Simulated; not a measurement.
# The antisite C_Si in SiC (F-43m) at charge 0, part 2 of 2

Aim: the structure, spin and electronic states of C_Si in SiC (F-43m) with charge 0. The model is a cell of 54 host atoms with 1 Si taken out and 1 C put in.

Plane-wave PAW DFT, r2SCAN; relaxation and single points of a defect supercell.

So far. Step 2 (Relaxing the atoms, r2SCAN): Among the atoms that came to bonding distance: C18–C35 1.70 Å (from 1.89); C30–C35 1.70 Å (from 1.89); C34–C35 1.70 Å (from 1.89).

### 3. Levels and charges at this geometry

Level of this step: plane-wave PAW DFT, r2SCAN; single point of a neutral defect supercell on the structure relaxed with r2SCAN.

This run also reports how far each state near the gap is spread.

File q0.point/input.yaml:

```yaml
crystal:
  checkpoint: "../q0.relax.run"
  host: checkpoint
basis:
  ecutwfc: 500
  xc_grid: 2
hamiltonian:
  xc: r2scan
kpoints:
  mp_grid: { grid: [2, 2, 2], shift: [0.5, 0.5, 0.5] }
scf:
  occupations: { method: fixed }
  max_iter: 60
output:
  forces: true
  eigenvalues: true
  charged_corrections:
    epsilon: 7.01
    static_epsilon: 10.34
    defect_position: [0.333333, 0.666667, 0.666667]
  eigenstates: { localisation: true }
  populations: true
  band_densities: [{ bands: [v1, v1] }, { bands: [c1, c1] }]
  write_density: true
  write_potential: true
  volumetric_format: npy
checkpoint:
  read: "../q0.relax.run"
  write: "../q0.point.run"
  compress: false
  write_wavefunctions: false
  write_every: 100000
```

Command:

```sh
$ dft run input.yaml --threads 4 --pin off --max-ram 7536MiB --backend cpu --events-out ev --progress --plain --runs-dir out
```

Numbers of over 12 decimals in the logs are rounded to 6 here.

The program printed:

```text
[...]
Warning: at least one further symmetry operation maps every atom of the structure, as the run holds it, onto an atom to within 2.05e-5 (fractional), and is not used: no operation is sought that the atoms, as the run holds them, miss by more than 2.00e-5, [...]
crystal.checkpoint: the structure is that of <dir>, a `relax` run, at its step 5: its result, under r2scan at a charge of 0 e; 54 atoms read, 0 with a starting moment; crystal.structure_sha256 for this input is
[...]
Crystal: 54 atoms, lattice volume = 558.130 Å³
Basis set: ecut = 500 eV, 14163 PW (Γ), exchange–correlation on 144×144×144 points (8 copies of the dense FFT grid, shifted against one another)
Bands: 162, of which v1, the nominal top of the filled ones, is band 108 counted from 1 (107 counted from 0)
Symmetry: 1 space group operations
[...]
k-points: 4 of 8 (time reversal used)
[...]
SCF iter   1: F=—  HF=-23674.509800 eV  |F-HF|=—  |Δ(HF+E_count)|=         —  Δρ=2.32e-6  dr2=2.53e-8  dr2_τ=5.17e-10  ethr=3.72e-11  ⟨swp⟩=3.0  Hψ=1521  notcnv=0
[...]
SCF iter   2: F=-23674.509800 eV  HF=-23674.509800 eV  |F-HF|=6.21e-9  |Δ(HF+E_count)|=   1.05e-8  Δρ=1.49e-6  dr2=1.06e-8  dr2_τ=1.92e-10  ethr=1.17e-11  ⟨swp⟩=7.0  Hψ=3037  notcnv=0
SCF 1 converged in 2 iterations: F = -23674.509800 eV  dr2 = 1.06e-8
[...]
SCF converged after 2 iterations
Free energy (F): -23674.509800 eV
[...]
Internal energy: -23674.509800 eV  (E = F + TS)
E sigma→0 (E₀):  -23674.509800 eV
Fermi energy:    9.183193 eV
[...]
--- Forces (eV/Å), atoms counted from 1 ---
  atom   1  Si    -0.00134895    -0.00009287     0.00000636
  atom   2  C      0.00051021    -0.00091878    -0.00063781
  [... 2 atoms left out ...]
  atom   5  Si     0.00257568    -0.00157143    -0.00165407
  [... 12 atoms left out ...]
  atom  18  C     -0.00267478     0.00184823     0.00161431
  [... 2 atoms left out ...]
  atom  21  Si    -0.00231167    -0.00124266     0.00120256
  [... 1 atom left out ...]
  atom  23  Si     0.00247862     0.00090300     0.00157625
  [... 6 atoms left out ...]
  atom  30  C      0.00210622    -0.00095423     0.00404079
  [... 2 atoms left out ...]
  atom  33  Si    -0.00112449    -0.00140970     0.00241500
  atom  34  C      0.00143978     0.00420584    -0.00220587
  atom  35  C      0.00202529    -0.00117744    -0.00020125
  atom  36  C     -0.00469203    -0.00147732    -0.00229358
  [... 14 atoms left out ...]
  atom  51  Si    -0.00108070    -0.00215705     0.00160918
  [... 3 atoms left out ...]
  max |Σ_I F_I| component: 2.14e-3 eV/Å
--- Band table (eV) ---
[...]
[... further k-points left out ...]
--- Löwdin populations: 54 sites ---
  site symbol       q [e]
     0     Si      2.8957
     1      C      5.0205
  [... 2 atoms left out ...]
     4     Si      2.9264
  [... 12 atoms left out ...]
    17      C      4.7259
  [... 2 atoms left out ...]
    20     Si      2.9264
  [... 1 atom left out ...]
    22     Si      2.9266
  [... 6 atoms left out ...]
    29      C      4.7259
  [... 2 atoms left out ...]
    32     Si      2.9265
    33      C      4.7259
    34      C      3.8971
    35      C      4.7266
  [... 14 atoms left out ...]
    50     Si      2.9265
  [... 3 atoms left out ...]
  spilling = 0.009916 (of n_electrons = 216.000000)
--- Band densities, each state counted as filled ---
  window                                       electrons  max residual (eV)  cut levels
  bands: [v1, v1]                               2.000000             2.9e-9           1
  bands: [c1, c1]                               2.000000             1.7e-5           0
```

Run time: 25 s. Hardware: 4 threads of Arm Neoverse V1, shared host; peak memory 2.4 GiB.

States next to the filling edge at the first k-point, on the run's own zero (eigenstates.tsv). The participation number counts the atoms that a state is spread over, of 54; bands count from 0.

```
spin  band  energy (eV)  occupation  participation  largest share on  share
both   102        8.435        2.00           37.2               C34   0.04
both   103        8.535        2.00           40.3               C18   0.04
both   104        8.641        2.00           39.9               C36   0.05
both   105        8.641        2.00           39.9               C36   0.05
both   106        9.183        2.00           40.2               C36   0.04
both   107        9.183        2.00           40.2               C36   0.04
both   108       12.038        0.00           49.0               C35   0.03
both   109       12.105        0.00           49.8               Si5   0.03
both   110       12.105        0.00           49.8              Si13   0.03
both   111       12.355        0.00           36.4               C35   0.08
both   112       12.874        0.00           50.9               Si5   0.03
```

Under r2SCAN at the first k-point of a 2×2×2 shifted mesh, the highest filled state is spread over 40 of 54 atoms, and the lowest empty one, 2.85 eV above it, is spread over 49 of 54 atoms.

Valence electrons by atom (Löwdin), nearest atoms first, with the excess over far atoms of the same element, which can also hold differences between inequivalent host sites (the log counts sites from 0):

```
atom  distance from the centre (Å)  electrons  excess
 C35                          0.01      3.897  -1.115
 C34                          1.70      4.726  -0.287
 C36                          1.70      4.727  -0.286
 C18                          1.70      4.726  -0.287
 C30                          1.71      4.726  -0.287
Si21                          3.04      2.926   0.028
Si51                          3.04      2.926   0.028
Si33                          3.04      2.927   0.028
```

Smooth density of the highest filled band in the ac plane at fractional y = 0.667, through the centre, with atoms of Si and C within 0.45 Å of it.

Ten steps, logarithmic in the rise over the least value, from '0' (0.02 × 1e-2 Å⁻³) to '9' (2.39 × 1e-2 Å⁻³), each cell a mean:
```
33213443332113442232023442
67641113676421113565311124
78874114788752003677631014
68986423689875202578764213
57998631479987521368876422
24799864247999752136888642
11478887623799874213688763
22246777762478874222466653
33223444686235653332134432
66531112587522323565311114
78753002578753103677641024
68875312579976413678864214
57887531358998642468886422
24788763235899863236898741
21478875212578874212688863
22246775221256764221367763
43223443233223443332134542
66531112466421123565311124
78763102577642013677631025
78875312578864203578764114
57887531368886521368886412
24688763235788751136887631
10378875222578763102577752
21246775321246664211356653
```
Columns run along a (9.2 Å), rows up along c (9.2 Å). Atoms in or near the plane, at fractional coordinates: Si at (0.00, 0.00), Si at (0.00, 0.33), Si at (0.00, 0.67), Si at (0.33, 0.00), Si at (0.33, 0.34), C at (0.33, 0.67), Si at (0.67, 0.00), Si at (0.66, 0.34), Si at (0.66, 0.67).

Smooth density of the lowest empty band in the ac plane at fractional y = 0.667, through the centre, with atoms of Si and C within 0.45 Å of it.

Ten steps, logarithmic in the rise over the least value, from '0' (0.10 × 1e-2 Å⁻³) to '9' (1.81 × 1e-2 Å⁻³), each cell a mean:
```
34777787615666676425666776
53677788743677777635667777
52577777752467777644567777
53566666554456776654566776
54566555445555676555555676
43566356654554466545544566
31455268875455334335654344
02455479987545664136666653
23666568998645787437777776
53677667887656788636777777
63577766553456778744677777
54467776544566777754577777
54456677655666777654566776
53444566644565577644555566
31344334311443334412454444
03455664104555554125566653
34666777625666777436777776
53677778744677777636777777
64567777753567777644677777
65567777764456676655677777
65566777765555666655677777
54455567765554566555665677
31344335544554434434554345
13566664113555553024555552
```
Columns run along a (9.2 Å), rows up along c (9.2 Å). Atoms in or near the plane, at fractional coordinates: Si at (0.00, 0.00), Si at (0.00, 0.33), Si at (0.00, 0.67), Si at (0.33, 0.00), Si at (0.33, 0.34), C at (0.33, 0.67), Si at (0.67, 0.00), Si at (0.66, 0.34), Si at (0.66, 0.67).

Valence density in the ac plane at fractional y = 0.667, through the centre, with atoms of Si and C within 0.45 Å of it. It is the smooth field of the valence electrons, not physical close to the nuclei.

Ten even steps from '_' (0.1 e/Å³) to '@' (1.5 e/Å³), each cell a mean:
```
____............____......__......____......__....__
..::::..______....::::..________..::::::..________..
::----::________..----::..________::----::..________
..--++==::______..--++==::________..--====::________
::--****==::......--++**==::..__..::--++++==::..__..
::--++****==----====++****==--....::--++**++==::....
..--==++++++**%%%%##**++++====::__..--========--::__
__..::--::--==%%@@@@##--::::--::____..::::::::::::__
____..........==%%@@##--..........____......__......
::::::..______..==##**--..______....::::..________..
::----::________..==++--..________::----::..______..
::====--..______..--++++--..______::--++==::______..
::==++++--::......--++**++--......::--++++==::..__..
::==++**++--::..::--++****++--::..::--++**++==::....
..--========--..__::--====----::__..::========--::__
__..::::::::::..____..::::..::::____..::::::::::::__
____............____......____....____......__....__
::::::..______....::::..________..::::::..________..
::----::________..----::..________::----::________..
::====--..______..::====::..______..--====::______..
::==++++--::..__..::++++==--......::--++++==::..__..
::==++**++--::....--==++**==--::..::--++**++==::....
..--========--....::--========::....--========--::__
__..::::::::::..____::::::::::::______::::::::::::__
```
Columns run along a (9.2 Å), rows up along c (9.2 Å). Atoms in or near the plane, at fractional coordinates: Si at (0.00, 0.00), Si at (0.00, 0.33), Si at (0.00, 0.67), Si at (0.33, 0.00), Si at (0.33, 0.34), C at (0.33, 0.67), Si at (0.67, 0.00), Si at (0.66, 0.34), Si at (0.66, 0.67).

From the caveats of place-levels on the r2SCAN run of this state at a 2×2×2 shifted mesh, each cut to its opening words:

- charge 0: its alignment with the host at atomic sites is doubtful: the mean over the far sites moves by -0.1653 eV from their farther parts to their nearer, more than [...]

### 4. What came out

* charge: 0
* total moment: none, the run has no spin polarisation
* energy gained in the first finished relaxation of this state as set up: 2.85 eV, from the randomly displaced start
* largest displacement from the ideal sites: 0.18 Å
* neighbours of C35: C 1.70, C 1.70, C 1.70, C 1.70, Si 3.05, Si 3.05, Si 3.05, Si 3.05, Si 3.05, Si 3.05, Si 3.05, Si 3.05, Si 3.05, Si 3.05 Å
* move of C35 off its site: 0.00 Å
* highest filled state at the first k-point: spread over 40 of 54 atoms
* lowest empty state at the first k-point: 2.85 eV above it, spread over 49 of 54 atoms

**Reading.** At charge 0 the cell relaxes by 2.85 eV from its start (a figure that depends in part on that start) in its first finished relaxation; after the last one (r2SCAN) atoms stand up to 0.18 Å from the ideal sites; at the first k-point the highest filled state is spread over 40 of 54 atoms and the lowest empty one lies 2.85 eV above it. place-levels (r2SCAN) holds charge 0 at 0 μB, and puts (+1/0) at -0.02 eV (with band filling) (no change of the lowest state) and (0/−1) at 1.76 eV (with band filling) (no change of the lowest state) above the valence top, with a gap of 1.71 eV. The energy fell by 2.849 eV from the randomly displaced start; against the sites as typed, C18 ends farthest off, by 0.18 Å, once the mean shift is taken out. Limits: r2SCAN makes the gap too small and tends to spread out bound carriers.

[Logs are printed without paths, hosts, clocks, repeated set-up lines and the standing remarks that a program may print on its own settings, such as how far it seeks lower states.]

[Hosts, paths, dates, database ids (printed as entryN), source tags and the programs' standing remarks are cut or masked in the printed files.]

[A defect's name tells the site on which it was built; relaxed atoms can leave that site.]

[For some hosts the program warned that the k-mesh of the response run may be too coarse for force constants and the static dielectric constant; such warnings are not shown here.]
